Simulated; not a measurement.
# YN (P6_3/mmc): phonon inputs changed

Which inputs matter for the phonons of YN (P6_3/mmc), and which break the run?

Calculated with an electronic-structure code; DFT PBEsol, scalar-relativistic, plane waves, PseudoDojo norm-conserving pseudopotentials.

**1. The starting structure**

It takes space group P6_3/mmc (No. 194, hexagonal). The conventional cell has a = 3.990 Å, b = 3.990 Å, c = 4.865 Å, α = 90.00°, β = 90.00°, γ = 120.00°. Y has 5 N at 2.30 to 2.43 Å nearest. Nearest to N lie 5 Y at 2.30 to 2.43 Å. Farther neighbours and most contacts between anions are not listed.

Coordinates:

```cif
data_structure
_symmetry_space_group_name_H-M 'P6_3/mmc'
_symmetry_Int_Tables_number 194
_cell_length_a 3.9896
_cell_length_b 3.9896
_cell_length_c 4.8654
_cell_angle_alpha 90.000
_cell_angle_beta 90.000
_cell_angle_gamma 120.000
_cell_volume 67.07
loop_
_atom_site_label
_atom_site_type_symbol
_atom_site_symmetry_multiplicity
_atom_site_Wyckoff_symbol
_atom_site_fract_x
_atom_site_fract_y
_atom_site_fract_z
_atom_site_occupancy
Y1 Y 2 d 0.33333 0.66667 0.75000 1
N1 N 2 c 0.33333 0.66667 0.25000 1
```

**2. Zone-centre response**

The cell comes from relaxations at this level that are not shown. The zone centre is the only wavevector solved here; it holds the modes that light can see, as far as symmetry allows. No field response is asked.

The input, input.yaml:

```yaml
crystal:
  lattice:
    - [3.9896128847, 0.0, 0.0]
    - [-1.9948064423, 3.4551061094, 0.0]
    - [0.0, 0.0, 4.8653687482]
  atoms:
    - { symbol: "Y", position: [0.3333333333, 0.6666666667, 0.75] }
    - { symbol: "Y", position: [0.6666666667, 0.3333333333, 0.25] }
    - { symbol: "N", position: [0.3333333333, 0.6666666667, 0.25] }
    - { symbol: "N", position: [0.6666666667, 0.3333333333, 0.75] }
kpoints:
  mp_grid: { grid: [6, 6, 6] }
hamiltonian:
  xc: pbesol
  pseudopotentials: { kind: nc, accuracy: standard }
scf:
  occupations: { method: fixed }
output:
  eigenvalues: true
phonons:
  method: dfpt
```

On the command line:

```sh
> dft run input.yaml --threads 4 --pin off --max-ram 7168MiB --backend cpu --events-out ev --progress --plain --runs-dir out
```

Numbers of over 12 decimals in the logs are rounded to 6 here.

What it wrote:

```text
zone centre: on kpoints.mp_grid the ground state, and the responses unless they are solved on pairs of k-points, stand on 52 of the mesh's 216 k-points, reduced under 4 symmetry operations, with k and −k counted as one. Each operation leaves every solved displacement unchanged or reverses it
Engine: dft, aarch64-unknown-linux-gnu
Pseudopotentials: kind: nc
Pseudopotential: Y, nc, valence charge 11, recommended cutoff 979.609905 eV (normal), Y.nc.paw (PseudoDojo's, or run here from an input of PseudoDojo's; its table is named by hamiltonian.pseudopotentials.accuracy)
Pseudopotential: N, nc, valence charge 5, recommended cutoff 1142.878222 eV (normal), N.nc.paw (PseudoDojo's, or run here from an input of PseudoDojo's; its table is named by hamiltonian.pseudopotentials.accuracy)
Functional definition: PBEsol
  exchange = pbesol_x
  correlation = pbesol_c
Crystal: 4 atoms, lattice volume = 67.067 Å³
Basis set: ecut = 1142.878222 eV, 5823 PW (Γ), exchange–correlation on 90×90×108 points (8 copies of the dense FFT grid, shifted against one another)
Bands: 20, of which v1, the nominal top of the filled ones, is band 16 counted from 1 (15 counted from 0)
Symmetry: 24 space group operations
k-points: 52 of 216 (irreducible under 4 space group operations, time reversal used)
Non-local potential: Y, projectors of the file, l = 0: 2, l = 1: 2, l = 2: 2
Non-local potential: N, projectors of the file, l = 0: 2, l = 1: 2
Initial density: superposition of atomic densities (chi_scale 0.1, normalization cell, long waves kept (reshape's long-wave potential 0.00 eV rms))
Initial wavefunctions: pseudopotential atomic-orbital guess
Functional: x = pbesol(κ = 0.804, μ = 0.123457), c = pbesol(β = 0.046)
SCF iter   1: F=—  HF=-2789.930674 eV  |F-HF|=—  |Δ(HF+E_count)|=         —  Δρ=5.95e-2  dr2=4.07e0  ethr=3.10e-3  ⟨swp⟩=4.7  Hψ=4352  notcnv=0  defer=81
preconditioner: auto → Resta (q_TF=auto, 2.412 Å⁻¹)  ε∞=3.3  [insulator: Δε(μ)=1.656 eV  Ē_g=15.750 eV  n_scr=20 (ndim 8)  ℏωp=24.0 eV  f_vac=0.000  ε∞_Penn≈3.3]
SCF iter   2: F=—  HF=-2789.088819 eV  |F-HF|=—  |Δ(HF+E_count)|=   8.42e-1  Δρ=3.60e-2  dr2=6.98e-1  ethr=3.10e-3  ⟨swp⟩=2.9  Hψ=2075  notcnv=0  defer=97
SCF iter   3: F=—  HF=-2788.955856 eV  |F-HF|=—  |Δ(HF+E_count)|=   1.33e-1  Δρ=1.48e-2  dr2=2.57e-1  ethr=2.18e-3  ⟨swp⟩=2.4  Hψ=1469  notcnv=0  defer=99
SCF iter   4: F=—  HF=-2788.896138 eV  |F-HF|=—  |Δ(HF+E_count)|=   5.97e-2  Δρ=2.47e-3  dr2=2.98e-3  ethr=8.05e-4  ⟨swp⟩=3.3  Hψ=1655  notcnv=0  defer=101
SCF iter   5: F=—  HF=-2788.897510 eV  |F-HF|=—  |Δ(HF+E_count)|=   1.37e-3  Δρ=4.26e-4  dr2=8.93e-5  ethr=9.32e-6  ⟨swp⟩=2.7  Hψ=2063  notcnv=0  defer=101
SCF iter   6: F=—  HF=-2788.897579 eV  |F-HF|=—  |Δ(HF+E_count)|=   6.92e-5  Δρ=5.98e-5  dr2=1.96e-6  ethr=2.79e-7  ⟨swp⟩=2.4  Hψ=1574  notcnv=0  defer=101
SCF iter   7: F=—  HF=-2788.897591 eV  |F-HF|=—  |Δ(HF+E_count)|=   1.18e-5  Δρ=9.88e-6  dr2=3.35e-8  ethr=6.12e-9  ⟨swp⟩=2.8  Hψ=1813  notcnv=0  defer=93
SCF iter   8: F=—  HF=-2788.897591 eV  |F-HF|=—  |Δ(HF+E_count)|=   7.34e-8  Δρ=1.01e-6  dr2=5.94e-10  ethr=1.05e-10  ⟨swp⟩=2.8  Hψ=1927  notcnv=0  defer=93
SCF iter   9: F=-2788.897591 eV  HF=-2788.897591 eV  |F-HF|=9.09e-12  |Δ(HF+E_count)|=  2.92e-10  Δρ=1.68e-7  dr2=1.77e-11  ethr=1.00e-12  ⟨swp⟩=13.6  Hψ=7721  notcnv=0
SCF 1 converged in 9 iterations: F = -2788.897591 eV  dr2 = 1.77e-11
DFPT response loops at Γ: preconditioner auto → Resta (q_TF=auto, 2.412 Å⁻¹)  ε∞=9.9 (no band partly filled); β = 1.00, the filter's whole step (`scf.mixing.beta` (0.50) is not read by the response loops at its default; to damp them type it under 1.00, their step now; it binds the ground state too); Broyden in place of MSR1
SCF converged after 9 iterations
Free energy (F): -2788.897591 eV
Harris-Foulkes:  -2788.897591 eV  (|F-HF|=9.09e-12)
Internal energy: -2788.897591 eV  (E = F + TS)
E sigma→0 (E₀):  -2788.897591 eV
Fermi energy:    10.069927 eV
--- Per-component energies (eV) ---
  E_band       = -159.184604
  E_kinetic    = 1010.243733
  E_local      = -1725.807583  (includes V_loc(G=0)·N_el)
  E_nonlocal   = 179.582930
  E_hartree    = 473.328533
  E_xc         = -597.850089
  E_vxc        = -569.860670  (∫ρ·V_xc dr)
  E_ewald      = -2128.395114
  E_smearing   = -0.000000  (= −TS)
  E_closure    = -0.000000  (closes the sum)
  Σ components = -2788.897591   (vs F -2788.897591, Δ=0.00e0)
--- Band table (eV; the first three rows and the last of 52) ---
  k-point 0: bands = [... 12 lower, 8.0322, 8.0322, 8.8256, 10.0699, 11.9477, 13.0884, 13.0884, 15.2708]
  k-point 1: bands = [... 12 lower, 7.9517, 7.9517, 8.4620, 9.2599, 12.1900, 13.4757, 13.4757, 15.7661]
  k-point 2: bands = [... 12 lower, 7.7797, 7.7797, 7.7911, 8.0855, 12.7096, 14.4792, 14.4792, 14.5411]
  k-point 51: bands = [... 12 lower, 8.1522, 8.1522, 8.7651, 8.7651, 12.9622, 12.9622, 15.2511, 15.2511]
--- Phonons (Γ-DFPT): 4 representative perturbations + reference, on 52 of 216 k-points (Σ response iterations 13) ---
  k mesh reduced under 4 symmetry operations, with k and −k counted as one. Each operation leaves every solved displacement unchanged or reverses it
  ASR residual: 1.672e-4 → 0.000e0 eV/Å²; symmetrization residual: 1.485e-6 eV/Å²
  ASR residual per site (eV/Å²): 1.67e-4 1.67e-4 1.04e-4 1.04e-4
  Γ frequencies (cm⁻¹): 0.00 0.00 0.00 117.55 186.53 186.53 236.70 395.74 435.77 435.77 438.46 438.46
  non-analytic LO–TO correction: not included (Born effective charges unavailable; polar crystals: no LO–TO splitting at Γ)
```

Elapsed: 53 s, on 4 threads of Arm Neoverse N1, shared host; peak memory 1.2 GiB.

In the SCF lines HF is the Harris–Foulkes energy and dr2 the Hartree energy of the density residual, in eV; the loop may stop once dr2 is under the threshold and the program's other checks hold. Hψ counts applications of the Hamiltonian.

Numbers from this step:

```
gap on the k-mesh                                       : 0.6128 eV
volume per atom                                         : 16.77 Å³
sum-rule residual before enforcement                    : 1.67e-4 eV/Å²
point group                                             : 6/mmm
highest optical mode at the zone centre (no LO-TO term) : 438.5 cm⁻¹
lowest optical zone-centre mode                         : 117.5 cm⁻¹
```

Without the LO-TO term. Patterns of degenerate modes are one choice out of their space. Modes at Γ, with each element's share of the kinetic energy:

```
mode  frequency (cm⁻¹)  symmetry  Y %  N %
   1               0.0  acoustic   86   14
   2               0.0  acoustic   86   14
   3               0.0  acoustic   86   14
   4             117.5       A2u   14   86
   5             186.5       E2g   94    6
   6             186.5       E2g   94    6
   7             236.7       B1g   94    6
   8             395.7       B1g    6   94
   9             435.8       E1u   14   86
  10             435.8       E1u   14   86
  11             438.5       E2g    6   94
  12             438.5       E2g    6   94
```

Displacements in mode 4 (117.5 cm⁻¹), the largest set to 1:
```
Y1   0.00  0.00 -0.16
Y2   0.00  0.00 -0.16
N3   0.00  0.00  1.00
N4   0.00  0.00  1.00
```

Displacements in mode 11 (438.5 cm⁻¹), the largest set to 1:
```
Y1  -0.10  0.00  0.00
Y2   0.10  0.00  0.00
N3  -1.00  0.00  0.00
N4   1.00  0.00  0.00
```

Before it was imposed, the acoustic sum rule was missed by 1.7e-4 eV/Å². Small misses are needed for a sound result but don't prove that mesh and cutoff are converged. The lowest optical mode is real, 118 cm⁻¹.

**3. Test: Raman by displacements**

The change under test: Raman by displacements. Against the base run the input also has a cap on SCF iterations.

Changes to input.yaml since step 2:

```diff
@@ -17,2 +17,3 @@
   occupations: { method: fixed }
+  max_iter: 70
 output:
@@ -20,2 +21,6 @@
 phonons:
-  method: dfpt
+  method: fd
+  dielectric: true
+  rigid_motions: translations
+  supercell: [1, 1, 1]
+  raman: true
```

What it wrote:

```text
Error: invalid value for `phonons.raman`: set with method: fd — Raman tensors are formed of the response to a field inside a basis, which finite displacements do not solve; remove raman or use method: dfpt
```

Elapsed: 0.02 s, on 4 threads; peak memory 0.07 GiB.

The input was rejected at the start.

The program's message: “Error: invalid value for `phonons.raman`: set with method: fd — Raman tensors are formed of the response to a field inside a basis, which finite displacements do not solve; remove raman or use method: …”

The fault put into the input: Raman tensors asked of finite displacements.

**4. Test: listed wavevectors**

The change under test: listed wavevectors. Wavevectors can be solved one by one, with no interpolation.

Changes to input.yaml since step 3:

```diff
@@ -17,3 +17,2 @@
   occupations: { method: fixed }
-  max_iter: 70
 output:
@@ -21,6 +20,3 @@
 phonons:
-  method: fd
-  dielectric: true
-  rigid_motions: translations
-  supercell: [1, 1, 1]
-  raman: true
+  method: dfpt
+  qpoints: [[0.5, 0, 0], [0.5, 0.5, 0], [0.25, 0, 0]]
```

What it wrote:

```text
Warning: the 6x6x6 k mesh does not hold 1 of the 3 requested q, among them q = (0.25, 0, 0) of phonons.qpoints (the mesh's divisions times q: (1.5, 0, 0)), which it misses. Where each spin channel of the converged state fills one whole number of bands, its own, at every k and k + q (a gapped crystal under scf.occupations.method: fixed, without spin polarisation, is such a state), the run solves such a q all the same, [...]
[...]
Crystal: 4 atoms, lattice volume = 67.067 Å³
Basis set: ecut = 1142.878222 eV (smoothed over ±3.0 %; plane waves to 1189.1 eV, density to 4756.2 eV), 6303 PW (Γ), exchange–correlation on 90×90×120 points (8 copies of the dense FFT grid, shifted against one another)
Bands: 20, of which v1, the nominal top of the filled ones, is band 16 counted from 1 (15 counted from 0)
Symmetry: 24 space group operations
k-points: 28 of 216
[...]
SCF iter   1: F=—  HF=-2789.931493 eV  |F-HF|=—  |Δ(HF+E_count)|=         —  Δρ=5.94e-2  dr2=4.07e0  ethr=3.10e-3  ⟨swp⟩=4.6  Hψ=2384  notcnv=0  defer=43
[...]
SCF iter  10: F=-2788.897583 eV  HF=-2788.897583 eV  |F-HF|=4.55e-13  |Δ(HF+E_count)|=  1.64e-11  Δρ=2.30e-8  dr2=3.09e-13  ethr=1.00e-12  ⟨swp⟩=11.2  Hψ=3550  notcnv=0
SCF 1 converged in 10 iterations: F = -2788.897583 eV  dr2 = 3.09e-13
NSCF: frozen V_eff on 28 k-points
[...]
DFPT response loops at q = (0, 0, 0) (fractional): preconditioner auto → Resta (q_TF=auto, 2.412 Å⁻¹)  ε∞=9.9 (no band partly filled); β = 1.00, the filter's whole step (`scf.mixing.beta` (0.50) is not read by the response loops at its default; to damp them type it under 1.00, their step now; it binds the ground state too); Broyden in place of MSR1
[...]
phonons.qpoints, q = [0.25, 0, 0]: solved on the whole k mesh, with every displacement of the atoms that it solves, because it does not carry the k mesh onto itself
[...]
SCF converged after 10 iterations
Free energy (F): -2788.897583 eV
[...]
Internal energy: -2788.897583 eV  (E = F + TS)
E sigma→0 (E₀):  -2788.897583 eV
Fermi energy:    10.069930 eV
[...]
--- Band table (eV; the first three rows and the last of 28) ---
  k-point 0: bands = [... 12 lower, 8.0322, 8.0322, 8.8256, 10.0699, 11.9477, 13.0884, 13.0884, 15.2708]
  k-point 1: bands = [... 12 lower, 7.9517, 7.9517, 8.4620, 9.2599, 12.1900, 13.4757, 13.4757, 15.7661]
  k-point 2: bands = [... 12 lower, 7.7797, 7.7797, 7.7911, 8.0855, 12.7096, 14.4792, 14.4792, 14.5411]
  k-point 27: bands = [... 12 lower, 8.3671, 8.3671, 8.6700, 8.6700, 12.3680, 12.3680, 15.0621, 15.0621]
--- Phonons (DFPT): 2 translations of the crystal for the acoustic sum rule + reference (Σ response iterations 4, closed at dr2 ≤ 3.9e-15 eV/Å²) ---
  ASR residual per site (eV/Å²): 1.29e-5 1.29e-5 1.11e-5 1.11e-5
  list q = 0 in phonons.qpoints for the zone centre's modes and force constants
--- Phonons (arbitrary-q DFPT): 3 explicit q-points ---
  q = [0.5, 0, 0] (4 solved perturbations in 264 linear systems a pass and spin channel, the states on 80 of 216 k-point pairs; hermiticity 6.28e-8, symmetrization 4.71e-14, the responses' own estimated error 3.4e-5 eV/Å²): 66.91 152.29 203.28 219.02 221.84 245.26 307.39 351.32 367.44 422.54 530.86 536.01
[...]
q = [0.25, 0, 0] (6 solved perturbations on 216 of 216 k-point pairs, because it does not carry the k mesh onto itself; hermiticity 1.24e-7, symmetrization 6.45e-8, the responses' own estimated error 3.8e-5 eV/Å²): 44.26 95.48 138.56 202.15 222.86 224.87 228.78 380.16 403.57 433.05 478.43 587.50
  sum rule: each row above includes the acoustic sum rule's correction from the zone centre's row sums; it moved no ω² by more than (0.46 cm⁻¹)²
```

The job ended after 7.3 min (4 threads; peak memory 2.6 GiB).

This step gave:

- sum-rule residual before enforcement: 1.29e-5 eV/Å²

Frequencies (cm⁻¹) solved at each listed wavevector; negative means imaginary. Points related by symmetry give equal rows. Frequencies by wavevector, by row:

| q in reciprocal lattice units | mode 1 | mode 2 | mode 3 | mode 4 | mode 10 | mode 11 | mode 12 |
| --- | --- | --- | --- | --- | --- | --- | --- |
| 0.5 0 0 | 66.9 | 152.3 | 203.3 | 219 | 422.5 | 530.9 | 536 |
| 0.5 0.5 0 | 66.9 | 152.3 | 203.3 | 219 | 422.5 | 530.9 | 536 |
| 0.25 0 0 | 44.3 | 95.5 | 138.6 | 202.2 | 433.1 | 478.4 | 587.5 |

Solved one by one, the lowest modes are 66.9 cm⁻¹ at q = (0.5, 0, 0), 66.9 cm⁻¹ at q = (0.5, 0.5, 0) and 44.3 cm⁻¹ at q = (0.25, 0, 0).

(Continued in part 2 of 2.)

[Logs are printed without paths, hosts, clocks, repeated set-up lines and the standing remarks that a program may print on its own settings, such as how far it seeks lower states.]

[Hosts, paths, dates, database ids (printed as entryN), source tags and the programs' standing remarks are cut or masked in the printed files.]
